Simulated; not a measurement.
**In2Au (Fm-3m): phonon-mediated transition temperature**

Aim: the phonon-mediated transition temperature of In2Au (Fm-3m) at ambient pressure, over a range of μ*. The cell shown first is a relaxed one, from steps not shown here.

Main program and level: unnamed code; DFT PBEsol, scalar-relativistic, plane waves, PAW; PAW set soft_1.

**Measured values to reproduce.**

For AuIn2 (ingot, literature value), “Structural and electrical transport properties of superconducting Au0.7In0.3 films: A random array of superconductor-normal metal-superconductor (SNS) Josephson junctions” (2001, arxiv:cond-mat/0110281) quotes earlier work: superconducting transition temperature (upper of two reported values (0.1 and 0.2 K)) 0.2 K.

### 1. The cell after earlier relaxation steps

The structure is cubic, space group Fm-3m (No. 225). The conventional cell has a = 6.538 Å, b = 6.538 Å, c = 6.538 Å, α = 90.00°, β = 90.00°, γ = 90.00°. In has 4 Au at 2.83 Å nearest. Nearest to Au lie 8 In at 2.83 Å. Farther neighbours are not listed.

Coordinates:

```cif
data_structure
_symmetry_space_group_name_H-M 'P 1'
_symmetry_Int_Tables_number 1
_cell_length_a 4.6228
_cell_length_b 4.6228
_cell_length_c 4.6228
_cell_angle_alpha 60.000
_cell_angle_beta 60.000
_cell_angle_gamma 60.000
_cell_volume 69.85
loop_
_atom_site_label
_atom_site_type_symbol
_atom_site_fract_x
_atom_site_fract_y
_atom_site_fract_z
_atom_site_occupancy
In1 In 0.25000 0.25000 0.25000 1
In2 In 0.75000 0.75000 0.75000 1
Au3 Au 0.00000 0.00000 0.00000 1
```

### 2. Electron–phonon run: q 3×3×3, k 9×9×9, scattering 12×12×12

The run that gives the couplings also evaluates McMillan's and Allen and Dynes's formulas and, where asked, the Eliashberg equations, over a range of μ*.

input.yaml reads:

```yaml
crystal:
  lattice:
    - [0.0, 3.2687946475, 3.2687946475]
    - [3.2687946475, 0.0, 3.2687946475]
    - [3.2687946475, 3.2687946475, 0.0]
  atoms:
    - { symbol: In, position: [0.25, 0.25, 0.25] }
    - { symbol: In, position: [0.75, 0.75, 0.75] }
    - { symbol: Au, position: [0.0, 0.0, 0.0] }
kpoints:
  mp_grid: { grid: [9, 9, 9] }
hamiltonian:
  xc: pbesol
  pseudopotentials: { kind: paw, paw: { folder: soft_1 }, xc_functional: pbe }
scf:
  occupations: { method: methfessel_paxton, width: 0.2 }
output:
  eigenvalues: true
phonons:
  method: dfpt
  qmesh: [3, 3, 3]
  temperatures: { t_max: 1000, t_step: 50 }
  qpath:
    path:
      - [[0.0, 0.0, 0.0], [0.5, 0.0, 0.5], [0.625, 0.25, 0.625]]
      - [[0.375, 0.375, 0.75], [0.0, 0.0, 0.0], [0.5, 0.5, 0.5], [0.5, 0.25, 0.75], [0.5, 0.0, 0.5]]
    npoints: 6
  electrical_resistivity:
    mesh: [12, 12, 12]
    temperatures: [20.0, 50.0, 80.0, 100.0, 150.0, 200.0, 273.0, 300.0, 400.0, 500.0, 600.0, 800.0]
  superconductivity: { mesh: [12, 12, 12] }
```

The run is started by

```sh
$ dft run input.yaml --threads 16 --pin off --max-ram 92160MiB --backend cuda --events-out ev --progress --plain --runs-dir out --max-vram 78GiB
```

Numbers of over 12 decimals in the logs are rounded to 6 here.

What it wrote:

```text
Engine: dft, aarch64-unknown-linux-gnu
Pseudopotentials: kind: paw
Pseudopotential: In, paw, valence charge 13, recommended cutoff 420 eV (normal), soft_1/In.paw
Pseudopotential: Au, paw, valence charge 19, recommended cutoff 420 eV (normal), soft_1/Au.paw
Functional definition: PBEsol
  exchange = pbesol_x
  correlation = pbesol_c
[...]
Crystal: 3 atoms, lattice volume = 69.854 Å³
Basis set: ecut = 420 eV, 1363 PW (Γ), exchange–correlation on 64×64×64 points (8 copies of the dense FFT grid, shifted against one another)
Bands: 27, of which v1, the nominal top of the filled ones, is band 23 counted from 1 (22 counted from 0)
Symmetry: 48 space group operations
k-points: 35 of 729
Non-local potential: In, projectors of the file, l = 0: 2, l = 1: 2, l = 2: 2, l = 3: 1
Non-local potential: Au, projectors of the file, l = 0: 3, l = 1: 2, l = 2: 2, l = 3: 1
PAW form: soft (Blöchl's): semilocal exchange-correlation on the pseudo side does not see the compensation charge
PAW frozen core: In, regenerated for the run's functional, and the local potential with it (the file was generated under x = pbe(κ = 0.804, μ = 0.219515), c = pbe(β = 0.066725))
PAW frozen core: Au, regenerated for the run's functional, and the local potential with it (the file was generated under x = pbe(κ = 0.804, μ = 0.219515), c = pbe(β = 0.066725))
PAW one-centre angular grid: In, 590 points (default); XC on 64 Gauss nodes
PAW one-centre angular grid: Au, 590 points (default); XC on 64 Gauss nodes
Initial density: superposition of atomic densities (chi_scale 0.1, normalization cell, long waves kept (reshape's long-wave potential 0.00 eV rms))
Initial wavefunctions: pseudopotential atomic-orbital guess
[...]
Functional: x = pbesol(κ = 0.804, μ = 0.123457), c = pbesol(β = 0.046)
SCF iter   1: F=—  HF=-24065.719752 eV  |F-HF|=—  |Δ(HF+E_count)|=         —  Δρ=1.55e-1  dr2=2.72e1  ethr=3.10e-3  ⟨swp⟩=5.3  Hψ=3703  notcnv=0
preconditioner: auto → none  [insulator: Δε(μ)=0.203 eV  Ē_g=13.860 eV  σ=0.200 eV  W_gap=0.59  n_scr=14 (ndim 8)  ℏωp=27.0 eV  f_vac=0.019  D(μ)=0.80/eV (n_scr^D=0)  ε∞_Penn≈4.8]
SCF iter   2: F=—  HF=-24066.826010 eV  |F-HF|=—  |Δ(HF+E_count)|=    1.11e0  S|Δr|=    0.00e0  Δρ=1.34e-1  dr2=1.94e1  ethr=3.10e-3  ⟨swp⟩=4.0  Hψ=2777  notcnv=0
[...]
SCF iter  12: F=-24060.539896 eV  HF=-24060.539896 eV  |F-HF|=7.28e-12  |Δ(HF+E_count)|=  4.37e-11  S|Δr|=    0.00e0  Δρ=3.34e-8  dr2=3.11e-13  ethr=1.00e-12  ⟨swp⟩=5.6  Hψ=4379  notcnv=0
SCF 1 converged in 12 iterations: F = -24060.539896 eV  dr2 = 3.11e-13
  greatest PAW one-centre occupation: 1.000 electrons in one spin orbital (limit 2), on the Au atom at site 2 (counted from 0), in its partial waves of l = 0
phonons: the bands overlap, so this run is a metal and interpolates without the dipole-dipole term. If the crystal is really an insulator or semiconductor, its LO-TO splitting is missing
[...]
NSCF: frozen V_eff on 35 k-points, pencils in batches of 32, up to order 108
[...]
NSCF: frozen V_eff on 35 k-points
[...]
DFPT response loops at q = (0, 0, 0) (fractional): preconditioner auto → Kerker (q_TF=auto, 2.535 Å⁻¹) (partly filled bands, converged f_vac=0.042); β = 1.00, the filter's whole step (`scf.mixing.beta` (0.50) is not read by the response loops under this deck's `scf.mixing.preconditioner`; to damp them name `kerker` or `kerker_dos`, under which they read `scf.mixing.beta`, and type it under 1.00, their step now; both keys bind the ground state too); Anderson in place of MSR1; while a model of the screening serves, it and β = 1 on shorter waves in the place of filter and β
[...]
NSCF: frozen V_eff on 35 k-points
[...]
DFPT response loops at q = (0, 0, 0.333333) (fractional): mixed as the last ones told, above
[...]
DFPT response loops at q = (0, 0.333333, 0.333333) (fractional): mixed as the last ones told, above
[...]
DFPT response loops at q = (0, 0.333333, -0.333333) (fractional): mixed as the last ones told, above
[...]
SCF iter   1: F=—  HF=-24065.719752 eV  |F-HF|=—  |Δ(HF+E_count)|=         —  Δρ=1.55e-1  dr2=2.72e1  ethr=3.10e-3  ⟨swp⟩=5.3  Hψ=3703  notcnv=0
[...]
SCF 2 converged in 12 iterations: F = -24060.539896 eV  dr2 = 3.41e-13
[...]
SCF converged after 12 iterations
[...]
Hall coefficient in a weak field at 100 K (a third of the trace): 1.841e-10 m³/C (as a tensor it moves by 41.7 % between the two finest meshes); by each state's relaxation time: 1.655e-10 m³/C; by a constant relaxation time: (none: it, or that of a finer mesh, parts from a neighbouring mesh's by over half of the finer one's)
  mean free path at 150 K (of a tensor a third of its trace): 32.4 nm by what each carries, 29.8 by the Fermi surface alone
  Hall coefficient in a weak field at 150 K (a third of the trace): 1.739e-10 m³/C (as a tensor it moves by 42.9 % between the two finest meshes); by each state's relaxation time: 1.553e-10 m³/C; by a constant relaxation time: (none: it, or that of a finer mesh, parts from a neighbouring mesh's by over half of the finer one's)
  mean free path at 200 K (of a tensor a third of its trace): 23.6 nm by what each carries, 21.7 by the Fermi surface alone
  Hall coefficient in a weak field at 200 K (a third of the trace): 1.711e-10 m³/C (as a tensor it moves by 43.6 % between the two finest meshes); by each state's relaxation time: 1.527e-10 m³/C; by a constant relaxation time: (none: it, or that of a finer mesh, parts from a neighbouring mesh's by over half of the finer one's)
  mean free path at 273 K (of a tensor a third of its trace): 16.9 nm by what each carries, 15.6 by the Fermi surface alone
  Hall coefficient in a weak field at 273 K (a third of the trace): 1.702e-10 m³/C (as a tensor it moves by 44.3 % between the two finest meshes); by each state's relaxation time: 1.520e-10 m³/C; by a constant relaxation time: (none: it, or that of a finer mesh, parts from a neighbouring mesh's by over half of the finer one's)
  mean free path at 300 K (of a tensor a third of its trace): 15.3 nm by what each carries, 14.2 by the Fermi surface alone
  Hall coefficient in a weak field at 300 K (a third of the trace): 1.701e-10 m³/C (as a tensor it moves by 44.5 % between the two finest meshes); by each state's relaxation time: 1.519e-10 m³/C; by a constant relaxation time: (none: it, or that of a finer mesh, parts from a neighbouring mesh's by over half of the finer one's)
  mean free path at 400 K (of a tensor a third of its trace): 11.4 nm by what each carries, 10.5 by the Fermi surface alone
  Hall coefficient in a weak field at 400 K (a third of the trace): 1.701e-10 m³/C (as a tensor it moves by 44.8 % between the two finest meshes); by each state's relaxation time: 1.522e-10 m³/C; by a constant relaxation time: (none: it, or that of a finer mesh, parts from a neighbouring mesh's by over half of the finer one's)
  mean free path at 500 K (of a tensor a third of its trace): 9.10 nm by what each carries, 8.41 by the Fermi surface alone
  Hall coefficient in a weak field at 500 K (a third of the trace): 1.701e-10 m³/C (as a tensor it moves by 44.7 % between the two finest meshes); by each state's relaxation time: 1.524e-10 m³/C; by a constant relaxation time: (none: it, or that of a finer mesh, parts from a neighbouring mesh's by over half of the finer one's)
  mean free path at 600 K (of a tensor a third of its trace): 7.58 nm by what each carries, 7.01 by the Fermi surface alone
  Hall coefficient in a weak field at 600 K (a third of the trace): 1.701e-10 m³/C (as a tensor it moves by 44.3 % between the two finest meshes); by each state's relaxation time: 1.526e-10 m³/C; by a constant relaxation time: (none: it, or that of a finer mesh, parts from a neighbouring mesh's by over half of the finer one's)
  mean free path at 800 K (of a tensor a third of its trace): 5.70 nm by what each carries, 5.27 by the Fermi surface alone
  Hall coefficient in a weak field at 800 K (a third of the trace): 1.700e-10 m³/C (as a tensor it moves by 43.0 % between the two finest meshes); by each state's relaxation time: 1.530e-10 m³/C; by a constant relaxation time: (none: it, or that of a finer mesh, parts from a neighbouring mesh's by over half of the finer one's)
  the resistivity times a path that all electrons share, by the Fermi surface of the deck's mesh alone (a third of the trace): 1.193e-15 Ω·m²
  not converged in the mesh (λ; λ_tr; the resistivity at 20 K by 25.62 %; the resistivity at 50 K by 42.30 %; the resistivity at 80 K by 47.36 %; the resistivity at 100 K by 48.61 %; the resistivity at 150 K by 49.59 %; the resistivity at 200 K by 49.64 %; the resistivity at 273 K by 49.44 %; the resistivity at 300 K by 49.36 %; the resistivity at 400 K by 49.28 %; the resistivity at 500 K by 49.47 %; the resistivity [...]
  vibrations of 27 cells: unjudged by the run; compare a larger repeat
  the changes of the potential over all sites missed a rigid shift's by 0.00 % (the site terms' by 0.00 %)
  at the force constants' own smearing the fine mesh and the k-points of their solves give squared frequencies that differ by 8.1 % of the larger at the most, at (0, 0, 0)
--- Superconductivity: potentials and phonons of a 3×3×3 supercell ---
           mesh         λ    ħω_log (meV)  μ* declared at (meV)
       12×12×12    0.3819           8.178               10.737
          6×6×6    0.3748           8.501               10.849
          3×3×3    0.4273           8.856               11.198
  λ by the species' shares of the modes' patterns: In 0.2319, Au 0.1500
  with the Fermi level up to 18.6 meV (the hardest mode) off, states and modes as they are: density of states 0.5108 to 0.5127 /eV of one spin and cell, λ 0.3814 to 0.3846
  transition temperature on the deck's mesh (K), isotropic and anisotropic, restricted to the Fermi surface (FSR) and over the full bandwidth (FBW), and the last with the density of states resolved in a narrower window:
        μ*   McMillan   Allen–Dynes      iso. FSR      iso. FBW    aniso. FSR    aniso. FBW  narrow window
      0.08      0.492         0.501         0.431         0.431         0.456         0.455          0.455
      0.10      0.303         0.307         0.255         0.255         0.276         0.276          0.276
      0.12      0.168         0.170         0.137         0.138         0.153         0.153          0.153
      0.13      0.119         0.121    none_found    none_found         0.110         0.110          0.110
      0.14      0.081         0.082    none_found    none_found    none_found    none_found     none_found
      0.16      0.032         0.032    none_found    none_found    none_found    none_found     none_found
      0.20      0.002         0.002    none_found    none_found    none_found    none_found     none_found
  none_found: no transition down to 0.1 K
  isotope coefficients −∂ln Tc/∂ln M under μ* = 0.13, the force constants as they are, of the isotropic transitions restricted to the Fermi surface and over the full bandwidth: In - and -, Au - and -
  gaps at the Fermi level over the full bandwidth under μ* = 0.1, 0.069 K: 0.026 to 0.065 meV
  gaps at the Fermi level over the full bandwidth under μ* = 0.13, 0.028 K: 0.009 to 0.028 meV
  not converged in the mesh (the transition temperature): between neighbouring meshes, the two finest first, λ moves by 1.85 % and 13.99 % and the anisotropic transition temperature over the full bandwidth at μ* = 0.13 by (not known) and (not known); converged means that the two finest part by at most 2.00 % and 5.00 %
  vibrations of 27 cells: unjudged by the run; compare a larger repeat
  the changes of the potential over all sites missed a rigid shift's by 0.00 % (the site terms' by 0.00 %)
  at the force constants' own smearing the fine mesh and the k-points of their solves give squared frequencies that differ by 8.1 % of the larger at the most, at (0, 0, 0)
```

Wall time 24 s (1 × NVIDIA GB200 with 16 threads of Arm Neoverse V2, shared host); peak memory 4.5 GiB.

Reading the cycles: dr2 is the Hartree energy of the density residual (eV), the measure of convergence; HF is the Harris–Foulkes estimate of the energy, which meets the free energy F at convergence.

Numbers from this step:

| Quantity | Value |
| --- | --- |
| volume per atom | 23.28 Å³/atom |
| metallic on mesh | yes |
| gap on the k-mesh | 0 eV |
| zero point energy | 0.05343 eV/cell |
| share of imaginary modes in the plain interpolation between solved wavevectors | 0 |
| highest frequency, solved or plainly interpolated | 150.3 cm⁻¹ |
| Debye temperature (second moment) | 190 K |
| resistivity at 300 K | 8.429 μΩ cm |
| coupling constant λ | 0.3819 |
| density of states at the Fermi level | 0.5108 states/eV a spin and cell |
| log mean phonon energy ħω_log | 8.178 meV |
| transport coupling constant λ_tr | 0.3483, 0.3483, 0.3483 (xx, yy, zz) |
| Drude plasma energy | 7.014, 7.014, 7.014 eV (xx, yy, zz) |
| resistivity times mean free path | 11.93, 11.93, 11.93 × 10⁻¹⁶ Ω m² (xx, yy, zz) |
| second-moment phonon energy ħω₂ | 10.74 meV |

An empty cell: under 1 mK by a formula, or no transition down to the floor of the Eliashberg search. Transition temperatures:

```
  μ*  McMillan Tc (K)  Allen–Dynes Tc (K)  isotropic Fermi-surface Tc (K)  isotropic full bandwidth Tc (K)  anisotropic Fermi-surface Tc (K)  anisotropic full bandwidth Tc (K)  anisotropic narrow window Tc (K)
0.08            0.492               0.501                           0.431                            0.431                             0.456                              0.455                             0.455
 0.1            0.303               0.307                           0.255                            0.255                             0.276                              0.276                             0.276
0.12            0.168                0.17                           0.137                            0.138                             0.153                              0.153                             0.153
0.13            0.119               0.121                               -                                -                              0.11                               0.11                              0.11
0.14           0.0809              0.0819                               -                                -                                 -                                  -                                 -
0.16           0.0321              0.0324                               -                                -                                 -                                  -                                 -
 0.2          0.00181             0.00183                               -                                -                                 -                                  -                                 -
```

(Continued in part 2 of 2.)

[Logs are printed without paths, hosts, clocks, repeated set-up lines and the standing remarks that a program may print on its own settings, such as how far it seeks lower states.]

[Hosts, paths, dates, database ids (printed as entryN), source tags and the programs' standing remarks are cut or masked in the printed files.]
